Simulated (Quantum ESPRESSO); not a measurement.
# CeMg: which magnetic order is lowest

Does CeMg prefer parallel or opposed moments, or none?

Program: Quantum ESPRESSO 7.5. Level of theory: PBE with U = 6 eV on Ce f (atomic projectors); plane waves with SSSP 1.3 efficiency PBE potentials, no spin-orbit coupling. Results are calculated unless marked as measured.

## (1) The starting structure

It takes space group Pm-3m (No. 221, cubic). Conventional cell: a = 3.898 Å, b = 3.898 Å, c = 3.898 Å, α = 90.00°, β = 90.00°, γ = 90.00°. Nearest to Ce lie 8 Mg at 3.38 Å. Nearest to Mg lie 8 Ce at 3.38 Å. Farther neighbours are not listed.

The cell comes from the Crystallography Open Database.

## (2) Start 1: ferro +

The signs are those of the starting moments on the seeded atoms, the atoms that are given a moment.

pw.in

```
&CONTROL
  calculation = 'scf'
  prefix = 'pwscf'
  outdir = './tmp'
  pseudo_dir = './pseudo'
  disk_io = 'nowf'
/
&SYSTEM
  ibrav = 0
  nat = 2
  ntyp = 2
  ecutwfc = 50
  ecutrho = 400
  nbnd = 14
  occupations = 'smearing'
  smearing = 'fd'
  degauss = 0.00734986
  nspin = 2
  starting_magnetization(1) = 0.0833
  starting_magnetization(2) = 0
/
&ELECTRONS
  conv_thr = 4d-09
  electron_maxstep = 150
  mixing_beta = 0.3
/
ATOMIC_SPECIES
Ce    140.1160 Ce.paw.z_12.atompaw.wentzcovitch.v1.2.upf
Mg     24.3050 Mg.pbe-n-kjpaw_psl.0.3.0.UPF
CELL_PARAMETERS angstrom
   3.8980000000    0.0000000000    0.0000000000
   0.0000000000    3.8980000000    0.0000000000
   0.0000000000    0.0000000000    3.8980000000
ATOMIC_POSITIONS crystal
Ce      0.5000000000    0.5000000000    0.5000000000
Mg      0.0000000000    0.0000000000    0.0000000000
K_POINTS automatic
8 8 8 0 0 0
HUBBARD {atomic}
U Ce-4f 6.0000
```

On the command line:

```sh
$ OMP_NUM_THREADS=1 mpirun -n 2 pw.x -nk 2 -in pw.in > pw.out
```

Log:

```text
Program PWSCF v.7.5 starts

     file Ce.paw.z_12.atompaw.wentzcovitch.v1.2.upf: wavefunction(s)  6S 0P 5D 0D 4F 0F renormalized
     file Mg.pbe-n-kjpaw_psl.0.3.0.UPF: wavefunction(s)  3S renormalized
     Message from routine setup:
     using ibrav=0 with symmetry is DISCOURAGED, use correct ibrav instead

     K-points division:     npool     =       2
     Subspace diagonalization in iterative solution of the eigenvalue problem:

     G-vector sticks info
     --------------------
     sticks:   dense  smooth     PW     G-vecs:    dense   smooth      PW
     Sum        1741     869    261                54171    19093    3191

     Using Slab Decomposition

     bravais-lattice index     =            0
     lattice parameter (alat)  =       7.3662  a.u.
     unit-cell volume          =     399.6889 (a.u.)^3
     number of atoms/cell      =            2
     number of atomic types    =            2
     number of electrons       =        14.00
     number of Kohn-Sham states=           14
     kinetic-energy cutoff     =      50.0000  Ry
     charge density cutoff     =     400.0000  Ry
     scf convergence threshold =      4.0E-09
     mixing beta               =       0.3000
     number of iterations used =            8  plain     mixing
     Exchange-correlation= SLA  PW   PBX  PBC
                           (   1   4   3   4   0   0   0)
     Hubbard projectors: atomic
     Hubbard parameters of DFT+U (Dudarev formulation) in eV:
     U(Ce-4f) =  6.0000

     Internal variables: lda_plus_u =T, lda_plus_u_kind = 0

     Internal variables: orbital_resolved =F, hub_pot_fix =F, apply_U = F

     celldm(1)=   7.366152  celldm(2)=   0.000000  celldm(3)=   0.000000
     celldm(4)=   0.000000  celldm(5)=   0.000000  celldm(6)=   0.000000

     crystal axes: (cart. coord. in units of alat)
               a(1) = (   1.000000   0.000000   0.000000 )
               a(2) = (   0.000000   1.000000   0.000000 )
               a(3) = (   0.000000   0.000000   1.000000 )

     reciprocal axes: (cart. coord. in units 2 pi/alat)
               b(1) = (  1.000000  0.000000  0.000000 )
               b(2) = (  0.000000  1.000000  0.000000 )
               b(3) = (  0.000000  0.000000  1.000000 )

     PseudoPot. # 1 for Ce read from file:
     Ce.paw.z_12.atompaw.wentzcovitch.v1.2.upf
     Pseudo is Projector augmented-wave + core cor, Zval = 12.0
     Generated using ATOMPAW code
     Shape of augmentation charge: BESSEL
     Using radial grid of 1102 points,  8 beta functions with:
                l(1) =   0
                l(2) =   0
                l(3) =   1
                l(4) =   1
                l(5) =   2
                l(6) =   2
                l(7) =   3
                l(8) =   3
     Q(r) pseudized with 0 coefficients

     PseudoPot. # 2 for Mg read from file:
     Mg.pbe-n-kjpaw_psl.0.3.0.UPF
     Pseudo is Projector augmented-wave + core cor, Zval =  2.0
     Generated using "atomic" code by A. Dal Corso  v.5.0.99 svn rev. 10869
     Shape of augmentation charge: PSQ
     Using radial grid of 1129 points,  4 beta functions with:
                l(1) =   0
                l(2) =   0
                l(3) =   1
                l(4) =   1
     Q(r) pseudized with 0 coefficients

     atomic species   valence    mass     pseudopotential
     Ce               12.00   140.11600     Ce( 1.00)
     Mg                2.00    24.30500     Mg( 1.00)

     Starting magnetic structure
     atomic species   magnetization
     Ce              0.083
     Mg              0.000

     48 Sym. Ops., with inversion, found

   Cartesian axes

     site n.     atom                  positions (alat units)
         1        Ce     tau(   1) = (   0.5000000   0.5000000   0.5000000  )
         2        Mg     tau(   2) = (   0.0000000   0.0000000   0.0000000  )

     number of k points=    35  Fermi-Dirac smearing, width (Ry)=  0.0073
                       cart. coord. in units 2pi/alat
        k(    1) = (   0.0000000   0.0000000   0.0000000), wk =   0.0019531
        k(    2) = (   0.0000000   0.0000000   0.1250000), wk =   0.0117188
        k(    3) = (   0.0000000   0.0000000   0.2500000), wk =   0.0117188
        k(    4) = (   0.0000000   0.0000000   0.3750000), wk =   0.0117188
        k(    5) = (   0.0000000   0.0000000  -0.5000000), wk =   0.0058594
        [... 30 further k-points ...]

     Dense  grid:    54171 G-vectors     FFT dimensions: (  48,  48,  48)

     Smooth grid:    19093 G-vectors     FFT dimensions: (  36,  36,  36)

     Generating pointlists ...
     new r_m :   0.3572 (alat units)  2.6315 (a.u.) for type    1
     new r_m :   0.3572 (alat units)  2.6315 (a.u.) for type    2

     Initial potential from superposition of free atoms

     starting charge      13.9921, renormalised to      14.0000

     STARTING HUBBARD OCCUPATIONS:

     =================== HUBBARD OCCUPATIONS ===================
     ------------------------ ATOM    1 ------------------------
     Tr[ns(  1)] (up, down, total) =   1.00000  0.00000  1.00000
     Atomic magnetic moment for atom   1 =   1.00000
     [... lines left out ...]
     Number of occupied Hubbard levels =    1.0000

     Atomic wfc used for Hubbard projectors are NOT orthogonalized

     Starting wfcs are   36 randomized atomic wfcs
     Checking if some PAW data can be deallocated...

     Self-consistent Calculation

     iteration #  1     ecut=    50.00 Ry     beta= 0.30
     Davidson diagonalization with overlap
     ethr =  1.00E-02,  avg # of iterations =  1.8

     =================== HUBBARD OCCUPATIONS ===================
     ------------------------ ATOM    1 ------------------------
     Tr[ns(  1)] (up, down, total) =   0.06392  0.02423  0.08815
     Atomic magnetic moment for atom   1 =   0.03969
     [... lines left out ...]
     Number of occupied Hubbard levels =    0.0882

     total energy              =    -515.41476658 Ry
     estimated scf accuracy    <       0.34607816 Ry

     total magnetization       =     0.22 Bohr mag/cell
     absolute magnetization    =     0.23 Bohr mag/cell

     iteration #  2     ecut=    50.00 Ry     beta= 0.30
     Davidson diagonalization with overlap
     ethr =  2.47E-03,  avg # of iterations =  1.6

     total energy              =    -515.40373032 Ry
     estimated scf accuracy    <       0.40396942 Ry

     total magnetization       =     1.57 Bohr mag/cell
     absolute magnetization    =     1.57 Bohr mag/cell

     iteration #  3     ecut=    50.00 Ry     beta= 0.30
     Davidson diagonalization with overlap
     ethr =  2.47E-03,  avg # of iterations =  1.3

     negative rho (up, down):  0.000E+00 1.010E-03

     total energy              =    -515.40800482 Ry
     estimated scf accuracy    <       0.18443413 Ry

     total magnetization       =     0.20 Bohr mag/cell
     absolute magnetization    =     0.21 Bohr mag/cell

     [... further iterations left out ...]

     iteration # 29     ecut=    50.00 Ry     beta= 0.30
     Davidson diagonalization with overlap
     ethr =  3.12E-09,  avg # of iterations =  1.2

     negative rho (up, down):  0.000E+00 2.253E-03

     total energy              =    -515.46713995 Ry
     estimated scf accuracy    <       0.00000008 Ry

     total magnetization       =     0.75 Bohr mag/cell
     absolute magnetization    =     0.75 Bohr mag/cell

     iteration # 30     ecut=    50.00 Ry     beta= 0.30
     Davidson diagonalization with overlap
     ethr =  6.05E-10,  avg # of iterations =  4.6

     negative rho (up, down):  0.000E+00 2.253E-03

     total energy              =    -515.46713999 Ry
     estimated scf accuracy    <          9.8E-09 Ry

     total magnetization       =     0.75 Bohr mag/cell
     absolute magnetization    =     0.75 Bohr mag/cell

     iteration # 31     ecut=    50.00 Ry     beta= 0.30
     Davidson diagonalization with overlap
     ethr =  6.98E-11,  avg # of iterations =  8.9

     negative rho (up, down):  0.000E+00 2.252E-03

     total energy              =    -515.46714001 Ry
     estimated scf accuracy    <       0.00000001 Ry

     total magnetization       =     0.75 Bohr mag/cell
     absolute magnetization    =     0.75 Bohr mag/cell

     iteration # 32     ecut=    50.00 Ry     beta= 0.30
     Davidson diagonalization with overlap
     ethr =  6.98E-11,  avg # of iterations =  1.7

     negative rho (up, down):  0.000E+00 2.251E-03

     Magnetic moment per site  (integrated on atomic sphere of radius R)
     atom   1 (R=0.357)  charge=  9.7546  magn=  0.6653
     atom   2 (R=0.357)  charge=  1.3587  magn=  0.0100

     End of self-consistent calculation

     =================== HUBBARD OCCUPATIONS ===================
     ------------------------ ATOM    1 ------------------------
     Tr[ns(  1)] (up, down, total) =   0.66659  0.03053  0.69712
     Atomic magnetic moment for atom   1 =   0.63605
     [... lines left out ...]
     Number of occupied Hubbard levels =    0.6971

     [... lines left out ...]
     the Fermi energy is     8.2794 ev

!    total energy              =    -515.46714002 Ry
     total all-electron energy =      -882.521349 Ry
     estimated scf accuracy    <          2.6E-09 Ry
     smearing contrib. (-TS)   =      -0.01826658 Ry
     internal energy E=F+TS    =    -515.44887344 Ry

     The total energy is F=E-TS. E is the sum of the following terms:
     one-electron contribution =     -16.97818529 Ry
     hartree contribution      =      14.76859223 Ry
     xc contribution           =     -15.14328216 Ry
     ewald contribution        =     -62.23234689 Ry
     Hubbard energy            =       0.13967189 Ry
     one-center paw contrib.   =    -436.00332322 Ry

     total magnetization       =     0.75 Bohr mag/cell
     absolute magnetization    =     0.75 Bohr mag/cell

     convergence has been achieved in  32 iterations

=------------------------------------------------------------------------------=
   JOB DONE.
=------------------------------------------------------------------------------=
```

It took 78 s on 2 MPI ranks of AMD EPYC 9R45, shared host; peak memory 0.73 GiB.

Spin moment in the atom's sphere by atom:

| atom | spin moment in the atom's sphere (μB) |
| --- | --- |
| Ce1 | 0.665 |
| Mg2 | 0.010 |

Read from the output:

```yaml
smearing_term_ts: 0.2485 eV
magnetization: 0.753 μB
absolute_magnetization: 0.753 μB
final_state: ferromagnetic
```

[end of part 1 of 2]

[Logs and program files are shortened in this print: banners, set-up blocks, solver, clock and traceback lines can be left out without a mark of their own.]

[Logs are printed without paths, hosts, clocks, repeated set-up lines and the standing remarks that a program may print on its own settings, such as how far it seeks lower states.]

[Hosts, paths, dates, database ids (printed as entryN), source tags and the programs' standing remarks are cut or masked in the printed files.]

[Where a cell is said to come from a database of computed structures, the database is the Materials Project.]
